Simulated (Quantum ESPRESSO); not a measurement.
# Magnetic state of PrSb from several starts, part 2 of 2

Does PrSb prefer parallel or opposed moments, or none?

Quantum ESPRESSO 7.5; PBE with U = 4.8 eV on Pr f (atomic projectors); plane waves with SSSP 1.3 efficiency PBE potentials, no spin-orbit coupling.

So far, absolute magnetization (μB): step 2 (run 1, typed as ferro +) 2.21.

The database entry behind the starting cell differs from later determinations by our own check (about 0.3 % short), so it need not match the best structure at ambient conditions.

## (3) Run 2, typed as antiferro q=(0,1/2,1/2) +−

The cell is doubled to 4 atoms to hold this order. The wavevector q is in fractions of the reciprocal vectors of the crystal's primitive cell, as the cells of these inputs are built from it; moments change sign between cells as cos(2π q·R).

File pw.in:

```
&CONTROL
  calculation = 'scf'
  prefix = 'pwscf'
  outdir = './tmp'
  pseudo_dir = './pseudo'
  disk_io = 'nowf'
/
&SYSTEM
  ibrav = 0
  nat = 4
  ntyp = 3
  ecutwfc = 50
  ecutrho = 400
  nbnd = 37
  occupations = 'smearing'
  smearing = 'fd'
  degauss = 0.00999582
  nspin = 2
  starting_magnetization(1) = 0.1538
  starting_magnetization(2) = -0.1538
  starting_magnetization(3) = 0
/
&ELECTRONS
  conv_thr = 8d-09
  electron_maxstep = 150
  mixing_beta = 0.3
/
ATOMIC_SPECIES
Pr1   140.9077 Pr.paw.z_13.atompaw.wentzcovitch.v1.2.upf
Pr2   140.9077 Pr.paw.z_13.atompaw.wentzcovitch.v1.2.upf
Sb    121.7600 sb_pbe_v1.4.uspp.F.UPF
CELL_PARAMETERS bohr
   0.0000000000    6.0102739394    6.0102739394
  12.0205478787    0.0000000000   12.0205478787
  12.0205478787    6.0102739394    6.0102739394
ATOMIC_POSITIONS crystal
Pr1     0.0000000000    0.0000000000    0.0000000000
Pr2     0.0000000000    0.5000000000    0.0000000000
Sb      0.5000000000    0.0000000000    0.5000000000
Sb      0.5000000000    0.5000000000    0.5000000000
K_POINTS automatic
8 4 8 0 0 0
HUBBARD {atomic}
U Pr1-4f 4.8000
U Pr2-4f 4.8000
```

On the command line:

```console
> OMP_NUM_THREADS=1 mpirun -n 2 pw.x -nk 2 -in pw.in > pw.out
```

Log:

```text
[banner, memory and clock lines left out]
Program PWSCF v.7.5 starts

     file Pr.paw.z_13.atompaw.wentzcovitch.v1.2.upf: wavefunction(s)  6S 0P 5D 0D 0F renormalized
     file Pr.paw.z_13.atompaw.wentzcovitch.v1.2.upf: wavefunction(s)  6S 0P 5D 0D 0F renormalized
     Message from routine setup:
     using ibrav=0 with symmetry is DISCOURAGED, use correct ibrav instead

     bravais-lattice index     =            0
     lattice parameter (alat)  =       8.4998  a.u.
     unit-cell volume          =     868.4459 (a.u.)^3
     number of atoms/cell      =            4
     number of atomic types    =            3
     number of electrons       =        56.00
     number of Kohn-Sham states=           37
     kinetic-energy cutoff     =      50.0000  Ry
     charge density cutoff     =     400.0000  Ry
     scf convergence threshold =      8.0E-09
     mixing beta               =       0.3000
     number of iterations used =            8  plain     mixing
     Exchange-correlation=  SLA  PW   PBX  PBC
                           (   1   4   3   4   0   0   0)
     Hubbard projectors: atomic
     Hubbard parameters of DFT+U (Dudarev formulation) in eV:
     U(Pr1-4f) =  4.8000
     U(Pr2-4f) =  4.8000

     Internal variables: lda_plus_u =T, lda_plus_u_kind = 0

     Internal variables: orbital_resolved =F, hub_pot_fix =F, apply_U = F

     celldm(1)=   8.499811  celldm(2)=   0.000000  celldm(3)=   0.000000
     celldm(4)=   0.000000  celldm(5)=   0.000000  celldm(6)=   0.000000

     crystal axes: (cart. coord. in units of alat)
               a(1) = (   0.000000   0.707107   0.707107 )
               a(2) = (   1.414214   0.000000   1.414214 )
               a(3) = (   1.414214   0.707107   0.707107 )

     reciprocal axes: (cart. coord. in units 2 pi/alat)
               b(1) = ( -0.707107  0.707107  0.707107 )
               b(2) = ( -0.000000 -0.707107  0.707107 )
               b(3) = (  0.707107  0.707107 -0.707107 )

     PseudoPot. # 1 for Pr read from file:
     Pr.paw.z_13.atompaw.wentzcovitch.v1.2.upf
     Pseudo is Projector augmented-wave + core cor, Zval = 13.0

     PseudoPot. # 2 for Pr read from file:
     Pr.paw.z_13.atompaw.wentzcovitch.v1.2.upf
     Pseudo is Projector augmented-wave + core cor, Zval = 13.0

     PseudoPot. # 3 for Sb read from file:
     sb_pbe_v1.4.uspp.F.UPF
     Pseudo is Ultrasoft + core correction, Zval = 15.0

     atomic species   valence    mass     pseudopotential
     Pr1              13.00   140.90770     Pr( 1.00)
     Pr2              13.00   140.90770     Pr( 1.00)
     Sb               15.00   121.76000     Sb( 1.00)

     Starting magnetic structure
     atomic species   magnetization
     Pr1             0.154
     Pr2            -0.154
     Sb              0.000

     16 Sym. Ops., with inversion, found

   Cartesian axes

     site n.     atom                  positions (alat units)
         1        Pr1    tau(   1) = (   0.0000000   0.0000000   0.0000000  )
         2        Pr2    tau(   2) = (   0.7071068   0.0000000   0.7071068  )
         3        Sb     tau(   3) = (   0.7071068   0.7071068   0.7071068  )
         4        Sb     tau(   4) = (   1.4142136   0.7071068   1.4142136  )

     number of k points=    39  Fermi-Dirac smearing, width (Ry)=  0.0100
                       cart. coord. in units 2pi/alat
        k(    1) = (   0.0000000   0.0000000   0.0000000), wk =   0.0039062
        k(    2) = (   0.0883883   0.0883883  -0.0883883), wk =   0.0312500
        k(    3) = (   0.1767767   0.1767767  -0.1767767), wk =   0.0312500
        k(    4) = (   0.2651650   0.2651650  -0.2651650), wk =   0.0312500
        k(    5) = (  -0.3535534  -0.3535534   0.3535534), wk =   0.0078125
        [... 34 further k-points ...]

     Dense  grid:   117341 G-vectors     FFT dimensions: (  60, 120,  96)

     Smooth grid:    41535 G-vectors     FFT dimensions: (  40,  80,  72)

     Check: negative core charge=   -0.000001
     Generating pointlists ...
     new r_m :   0.2917 (alat units)  2.4792 (a.u.) for type    1
     new r_m :   0.2917 (alat units)  2.4792 (a.u.) for type    2
     new r_m :   0.2917 (alat units)  2.4792 (a.u.) for type    3

     Initial potential from superposition of free atoms

     starting charge      53.9851, renormalised to      56.0000

     STARTING HUBBARD OCCUPATIONS:

     =================== HUBBARD OCCUPATIONS ===================
     ------------------------ ATOM    1 ------------------------
     Tr[ns(  1)] (up, down, total) =   2.00000  0.00000  2.00000
     Atomic magnetic moment for atom   1 =   2.00000
     [... lines left out ...]
     ------------------------ ATOM    2 ------------------------
     Tr[ns(  2)] (up, down, total) =   0.00000  2.00000  2.00000
     Atomic magnetic moment for atom   2 =  -2.00000
     [... lines left out ...]
     Number of occupied Hubbard levels =    4.0000

     Atomic wfc used for Hubbard projectors are NOT orthogonalized

     Starting wfcs are   82 randomized atomic wfcs
     Checking if some PAW data can be deallocated...

     Self-consistent Calculation

     iteration #  1     ecut=    50.00 Ry     beta= 0.30
     Davidson diagonalization with overlap
     ethr =  1.00E-02,  avg # of iterations =  2.0

     =================== HUBBARD OCCUPATIONS ===================
     ------------------------ ATOM    1 ------------------------
     Tr[ns(  1)] (up, down, total) =   0.35095  0.07078  0.42173
     Atomic magnetic moment for atom   1 =   0.28017
     [... lines left out ...]
     ------------------------ ATOM    2 ------------------------
     Tr[ns(  2)] (up, down, total) =   0.06876  0.29328  0.36204
     Atomic magnetic moment for atom   2 =  -0.22452
     [... lines left out ...]
     Number of occupied Hubbard levels =    0.7838

     total energy              =   -1384.99361993 Ry
     estimated scf accuracy    <       4.12364408 Ry

     total magnetization       =     0.07 Bohr mag/cell
     absolute magnetization    =     1.41 Bohr mag/cell

     iteration #  2     ecut=    50.00 Ry     beta= 0.30
     Davidson diagonalization with overlap
     ethr =  7.36E-03,  avg # of iterations =  5.2

     total energy              =   -1382.40191115 Ry
     estimated scf accuracy    <      43.66353794 Ry

     total magnetization       =     1.08 Bohr mag/cell
     absolute magnetization    =    11.37 Bohr mag/cell

     [... further iterations left out ...]

     iteration # 51     ecut=    50.00 Ry     beta= 0.30
     Davidson diagonalization with overlap
     ethr =  7.02E-10,  avg # of iterations =  1.2

     total energy              =   -1386.68097227 Ry
     estimated scf accuracy    <       0.00000053 Ry

     total magnetization       =     0.08 Bohr mag/cell
     absolute magnetization    =     4.75 Bohr mag/cell

     iteration # 52     ecut=    50.00 Ry     beta= 0.30
     Davidson diagonalization with overlap
     ethr =  7.02E-10,  avg # of iterations =  1.1

     Magnetic moment per site  (integrated on atomic sphere of radius R)
     atom   1 (R=0.292)  charge= 10.6284  magn=  2.3057
     atom   2 (R=0.292)  charge= 10.5888  magn= -2.2090
     atom   3 (R=0.292)  charge= 13.5450  magn=  0.0152
     atom   4 (R=0.292)  charge= 13.5448  magn= -0.0296

     End of self-consistent calculation

     =================== HUBBARD OCCUPATIONS ===================
     ------------------------ ATOM    1 ------------------------
     Tr[ns(  1)] (up, down, total) =   2.38841  0.03012  2.41852
     Atomic magnetic moment for atom   1 =   2.35829
     [... lines left out ...]
     ------------------------ ATOM    2 ------------------------
     Tr[ns(  2)] (up, down, total) =   0.03257  2.27053  2.30311
     Atomic magnetic moment for atom   2 =  -2.23796
     [... lines left out ...]
     Number of occupied Hubbard levels =    4.7216

     [... lines left out ...]
     the Fermi energy is    10.3045 ev

!    total energy              =   -1386.68097229 Ry
     estimated scf accuracy    <          6.4E-09 Ry
     smearing contrib. (-TS)   =      -0.02839298 Ry
     internal energy E=F+TS    =   -1386.65257931 Ry

     The total energy is F=E-TS. E is the sum of the following terms:
     one-electron contribution =    -202.07479152 Ry
     hartree contribution      =     138.12211590 Ry
     xc contribution           =    -112.61422291 Ry
     ewald contribution        =    -371.26951364 Ry
     Hubbard energy            =       0.18614837 Ry
     one-center paw contrib.   =    -839.00231552 Ry

     total magnetization       =     0.08 Bohr mag/cell
     absolute magnetization    =     4.75 Bohr mag/cell

     convergence has been achieved in  52 iterations
```

The job ended after 18 min (2 MPI ranks of Intel Xeon Platinum 8559C (Emerald Rapids), shared host; peak memory 1.7 GiB; 36 min of CPU time).

Spin moment in the atom's sphere by atom:

```tsv
atom	spin moment in the atom's sphere (μB)
Pr1	2.31
Pr2	-2.21
Sb3	0.02
Sb4	-0.03
```

Numbers from this step:

| Item | Value |
| --- | --- |
| smearing term TS | 0.3863 eV |
| magnetization | 0.078 μB |
| absolute magnetization | 4.751 μB |
| final state | antiferromagnetic |

## (4) Run 3 (antiferro q=(0,0,1/2) +−)

The cell is doubled to 4 atoms to hold this order.

Edit pw.in of step 3 so:

```diff
@@ -33,11 +33,11 @@
    0.0000000000    6.0102739394    6.0102739394
-  12.0205478787    0.0000000000   12.0205478787
-  12.0205478787    6.0102739394    6.0102739394
+   6.0102739394    0.0000000000    6.0102739394
+  12.0205478787   12.0205478787    0.0000000000
 ATOMIC_POSITIONS crystal
 Pr1     0.0000000000    0.0000000000    0.0000000000
-Pr2     0.0000000000    0.5000000000    0.0000000000
-Sb      0.5000000000    0.0000000000    0.5000000000
-Sb      0.5000000000    0.5000000000    0.5000000000
+Pr2     0.0000000000    0.0000000000    0.5000000000
+Sb      0.5000000000    0.5000000000    0.2500000000
+Sb      0.5000000000    0.5000000000    0.7500000000
 K_POINTS automatic
-8 4 8 0 0 0
+8 8 4 0 0 0
 HUBBARD {atomic}
```

Log:

```text
     [... lines left out ...]
Program PWSCF v.7.5 starts
     [... lines left out ...]
     number of atoms/cell      =            4
     [... lines left out ...]
     number of electrons       =        56.00
     number of Kohn-Sham states=           37
     kinetic-energy cutoff     =      50.0000  Ry
     charge density cutoff     =     400.0000  Ry
     scf convergence threshold =      8.0E-09
     [... lines left out ...]
     12 Sym. Ops., with inversion, found
     [... lines left out ...]
     number of k points=    35  Fermi-Dirac smearing, width (Ry)=  0.0100
     [... lines left out ...]
     iteration # 90     ecut=    50.00 Ry     beta= 0.30
     [... lines left out ...]
     Magnetic moment per site  (integrated on atomic sphere of radius R)
     atom   1 (R=0.292)  charge= 10.6030  magn=  2.2677
     atom   2 (R=0.292)  charge= 10.5477  magn= -2.1087
     atom   3 (R=0.292)  charge= 13.5498  magn= -0.0040
     atom   4 (R=0.292)  charge= 13.5498  magn= -0.0040
     [... lines left out ...]
     Tr[ns(  1)] (up, down, total) =   2.31405  0.03198  2.34604
     [... lines left out ...]
     Tr[ns(  2)] (up, down, total) =   0.03803  2.15232  2.19036
     [... lines left out ...]
     the Fermi energy is    10.4308 ev
!    total energy              =   -1386.66300085 Ry
     estimated scf accuracy    <          6.7E-09 Ry
     smearing contrib. (-TS)   =      -0.03195004 Ry
     [... lines left out ...]
     total magnetization       =     0.16 Bohr mag/cell
     absolute magnetization    =     4.68 Bohr mag/cell
     convergence has been achieved in  90 iterations
```

Wall time 20 min (2 MPI ranks); peak memory 1.6 GiB.

Spin moment in the atom's sphere by atom:

```tsv
atom	spin moment in the atom's sphere (μB)
Pr1	2.27
Pr2	-2.11
Sb3	0.00
Sb4	0.00
```

This step gave:

```yaml
smearing_term_ts: 0.4347 eV
magnetization: 0.158 μB
absolute_magnetization: 4.681 μB
final_state: antiferromagnetic
```

## (5) Start 4: no spin polarisation

File pw.in:

```
&CONTROL
  calculation = 'scf'
  prefix = 'pwscf'
  outdir = './tmp'
  pseudo_dir = './pseudo'
  disk_io = 'nowf'
/
&SYSTEM
  ibrav = 0
  nat = 2
  ntyp = 2
  ecutwfc = 50
  ecutrho = 400
  nbnd = 21
  occupations = 'smearing'
  smearing = 'fd'
  degauss = 0.00999582
/
&ELECTRONS
  conv_thr = 4d-09
  electron_maxstep = 150
  mixing_beta = 0.3
/
ATOMIC_SPECIES
Pr    140.9077 Pr.paw.z_13.atompaw.wentzcovitch.v1.2.upf
Sb    121.7600 sb_pbe_v1.4.uspp.F.UPF
CELL_PARAMETERS bohr
   0.0000000000    6.0102739394    6.0102739394
   6.0102739394    0.0000000000    6.0102739394
   6.0102739394    6.0102739394    0.0000000000
ATOMIC_POSITIONS crystal
Pr      0.0000000000    0.0000000000    0.0000000000
Sb      0.5000000000    0.5000000000    0.5000000000
K_POINTS automatic
8 8 8 0 0 0
HUBBARD {atomic}
U Pr-4f 4.8000
```

Log:

```text
     [... lines left out ...]
Program PWSCF v.7.5 starts
     [... lines left out ...]
     number of atoms/cell      =            2
     [... lines left out ...]
     number of electrons       =        28.00
     number of Kohn-Sham states=           21
     kinetic-energy cutoff     =      50.0000  Ry
     charge density cutoff     =     400.0000  Ry
     scf convergence threshold =      4.0E-09
     [... lines left out ...]
     48 Sym. Ops., with inversion, found
     [... lines left out ...]
     number of k points=    29  Fermi-Dirac smearing, width (Ry)=  0.0100
     [... lines left out ...]
     iteration # 20     ecut=    50.00 Ry     beta= 0.30
     [... lines left out ...]
     Tr[ns(  1)] =   2.06753
     [... lines left out ...]
     the Fermi energy is    10.8805 ev
!    total energy              =    -693.11546363 Ry
     estimated scf accuracy    <          2.7E-09 Ry
     smearing contrib. (-TS)   =      -0.04963478 Ry
     [... lines left out ...]
     convergence has been achieved in  20 iterations
```

Wall time 41 s (2 MPI ranks); peak memory 0.72 GiB.

Read from the output:

```
smearing term TS : 0.6753 eV
final state      : non-magnetic (no spin polarisation)
```

## (6) The states side by side

An order is kept where moments of 0.15 μB or more survive with the typed signs; meshes match where a doubled cell samples the same k points as the first cell.

Orders:

```tsv
start	final state	typed order kept	energy over the lowest (meV a seeded atom)	largest site moment (μB)	net moment (μB a cell of the first run)	mesh matched	CPU time (s)
ferro +	ferromagnetic	yes	1833	2.06	2.036	yes	316.7
antiferro q=(0,1/2,1/2) +-	antiferromagnetic	yes	0	2.306	0.0392	yes	2182
antiferro q=(0,0,1/2) +-	antiferromagnetic	yes	122.3	2.268	0.07889	yes	2396
no spin polarisation	non-magnetic	-	3062	0	0	yes	81.38
```

## (7) Fillings of the first corrected shells

```tsv
start	type	spin	occupation numbers
ferro +	Pr	up	0.001 0.346 0.346 0.346 0.373 0.373 0.373
ferro +	Pr	down	0.001 0.004 0.004 0.004 0.010 0.010 0.010
antiferro q=(0,1/2,1/2) +-	Pr1	up	0.001 0.004 0.004 0.004 0.791 0.791 0.795
antiferro q=(0,1/2,1/2) +-	Pr1	down	0.001 0.003 0.003 0.003 0.006 0.007 0.007
antiferro q=(0,1/2,1/2) +-	Pr2	up	0.001 0.003 0.003 0.003 0.007 0.007 0.007
antiferro q=(0,1/2,1/2) +-	Pr2	down	0.001 0.004 0.004 0.005 0.633 0.633 0.991
antiferro q=(0,0,1/2) +-	Pr1	up	0.001 0.004 0.004 0.004 0.657 0.657 0.988
antiferro q=(0,0,1/2) +-	Pr1	down	0.001 0.003 0.003 0.003 0.007 0.007 0.007
antiferro q=(0,0,1/2) +-	Pr2	up	0.001 0.004 0.004 0.004 0.008 0.009 0.009
antiferro q=(0,0,1/2) +-	Pr2	down	0.004 0.006 0.006 0.355 0.392 0.392 0.997
```

## (8) Summary of results

| Item | Value |
| --- | --- |
| moments, largest by run | 2.06, 2.31, 2.27, 0 μB |
| spread of the energies of the runs with moments | 1833 meV a seeded atom |

**Reading.** Under a U these runs seem to end in unlike orbital states: the fillings of their corrected shells differ, or their energies lie too far apart for exchange alone. The differences are then no exchange energies, and the ranking says little of the magnetic order. Seeding all runs from one set of occupation matrices is the usual remedy. Open 4f shells have many stationary orbital fillings, so the state need not be the lowest, and spin-only moments miss the orbital part. Energies are free energies at an electronic temperature of 1580 K, which lowers moments and differences where the moments are itinerant. Degenerate orbitals of a corrected shell are partly filled. Whether a state of lower symmetry lies under this one was not tested; under a U it often does.

[Logs and program files are shortened in this print: banners, set-up blocks, solver, clock and traceback lines can be left out without a mark of their own.]

[Logs are printed without paths, hosts, clocks, repeated set-up lines and the standing remarks that a program may print on its own settings, such as how far it seeks lower states.]

[Hosts, paths, dates, database ids (printed as entryN), source tags and the programs' standing remarks are cut or masked in the printed files.]

[Where a cell is said to come from a database of computed structures, the database is the Materials Project.]
